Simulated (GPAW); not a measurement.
An input for GPAW 26.7.0 (Sr2TaGaO6 (I4/m)):

```python
import json
import numpy as np
from gpaw.mpi import world
from gpaw.response.g0w0 import G0W0

gw = G0W0('full.gpw',
    filename='gw',
    kpts=[0],
    bands=(30, 40),
    ecut=80,
    nbands=199,
    integrate_gamma='WS',
    ppa=True)
gw.calculate()
res = {mode: {k: v for k, v in r.items() if k != 'sigma_eskwn'}
       for mode, r in gw.all_results.items()}

if world.rank == 0:
    with open('result.json', 'w') as f:
        json.dump(res, f, default=lambda x: x.tolist())
```

```sh
mpirun -n 4 gpaw python run.py
```

The stored states that it reads are on a 4×4×4 mesh. It takes space group I4/m (No. 87, tetragonal). Conventional cell: a = 5.575 Å, b = 5.575 Å, c = 7.895 Å, α = 90.00°, β = 90.00°, γ = 90.00°. Nearest to Sr lie 12 O at 2.70 to 2.89 Å. Ta has 6 O at 1.97 to 1.98 Å nearest. Nearest to Ga lie 6 O at 1.97 to 1.98 Å. O has 1 Ga at 1.97 Å and 1 Ta at 1.97 Å and 4 Sr at 2.79 Å nearest. Nearest to O lie 1 Ga at 1.98 Å and 1 Ta at 1.98 Å and 4 Sr at 2.70 to 2.89 Å. Farther neighbours and most contacts between anions are not listed.

How long will it take on 4 MPI ranks of Intel Xeon 6975P-C (Granite Rapids), shared host, and how much memory?

It took 8.2 min; on shared hardware allow 4.1 min to 16 min. Peak host memory was 3.1 GiB.

The screening grows as filled bands × empty bands × pairs of k points, times the square of the screening basis for the matrix.

[Paths, hosts, dates, memory and timing lines, banners, echoed tables and standing remarks are left out of the program output.]

[Logs are printed without paths, hosts, clocks, repeated set-up lines and the standing remarks that a program may print on its own settings, such as how far it seeks lower states.]

[Runs of the session that timed out or met a known fault of the program may be left out.]

[Hosts, paths, dates, database ids (printed as entryN), source tags and the programs' standing remarks are cut or masked in the printed files.]
